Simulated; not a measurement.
## NaMgF3, mode at q = (0, -0.5, -0.5) of 122.0i cm⁻¹, pattern of space group no. 127: energy from the parent against largest atomic shift, fitted and tested on a withheld row

The database entry behind the starting cell lists a temperature of 1273 K, so it need not match the best structure at ambient conditions.

System: NaMgF3, mode at q = (0, -0.5, -0.5) of 122.0i cm⁻¹, pattern of space group no. 127, 2 Na, 2 Mg and 6 F in the cell. Cell as run: a = 3.908, b = 5.527, c = 5.527 Å, angles 90.0, 90.0, 90.0°, 10 atoms. From the study “What NaMgF3 (Neighborite, Pm-3m) distorts into”.

Method: DFT PBEsol, scalar-relativistic, plane waves, PAW; PAW set soft_1. Settings shared by all rows: cutoff 420 eV. Of the 4 patterns followed to their end from this parent, this one ends 9.61 meV/atom above the lowest, Imma. Another end point lies within 1 meV/atom; how such a difference moves with mesh and cutoff was not tested. Each path keeps the symmetry of its pattern, so a lower phase may lie along a pattern not tried.

Results; the value marked ? is withheld:

```tsv
largest atomic shift (Å)	energy from the parent (meV/atom)
0	0.00
0.04	-0.33
0.08	-1.31
0.14	?
0.22	-8.90
0.32	-16.14
0.45	-22.51
0.6	-14.74
```

Fit the rows given and predict the energy from the parent at largest atomic shift = 0.14 Å.

**Law.** Measured from the parent, where it is zero, the energy is expanded in even powers of the amplitude, as for a mode whose two signs are alike. In symbols, E = c2 u² + c4 u⁴ + c6 u⁶, with energy from the parent in meV/atom.

**Fit.** Least squares on 6 rows gives c2 = -207.069, c4 = 489.508 and c6 = -77.9305.

```tsv
largest atomic shift (Å)	computed	fit	computed − fit
0.04	-0.33	-0.330	0.000
0.08	-1.31	-1.305	-0.005
0.22	-8.90	-8.884	-0.016
0.32	-16.14	-16.155	0.015
0.45	-22.51	-22.506	-0.004
0.6	-14.74	-14.741	0.001
```

The quadratic term is negative, so the parent is unstable along this mode; the fit's minimum lies at u = 0.473 Å, 22.7 meV/atom down.

**Prediction.** At largest atomic shift = 0.14 Å the law predicts -3.871 meV/atom. The computed value is -3.88 meV/atom, 0.009 below the prediction. The row lies between fitted rows, so this is an interpolation. The miss is about equal to the rms residual of the fit, 0.009.

Measured cost of this study's runs, whether or not they are used above (PBEsol, NaMgF3, cutoff 420 eV), all on 4 threads of Intel Xeon Platinum 8488C (Sapphire Rapids), shared host:

| run | atoms | k-mesh | q-mesh | runs | wall time |
| --- | --- | --- | --- | --- | --- |
| SCF | 5 | 6×6×6 | – | 1 | 7.1 s |
| cell relaxation | 5 | 6×6×6 | – | 1 | 4.1 s |
| cell relaxation | 5 | 8×8×8 | – | 1 | 3 s |
| DFPT phonons and Raman tensors | 5 | 8×8×8 | – | 1 | 79 s |
| DFPT phonons | 5 | 8×8×8 | 4×4×4 | 3 | 5.6 to 6 min each |
| SCF | 5 | 8×8×8 | – | 2 | 0.68 to 0.7 s each |
| SCF | 10 | 6×6×6 | – | 24 | 1.2 to 3.8 s each |
| cell relaxation | 10 | 6×6×6 | – | 6 | 3.9 to 28 s each |
| DFPT phonons | 10 | 6×6×6 | – | 3 | 2.1 to 3.9 min each |
| SCF | 10 | 6×4×4 | – | 8 | 1.7 to 2.8 s each |

[Logs are printed without paths, hosts, clocks, repeated set-up lines and the standing remarks that a program may print on its own settings, such as how far it seeks lower states.]

[Hosts, paths, dates, database ids (printed as entryN), source tags and the programs' standing remarks are cut or masked in the printed files.]
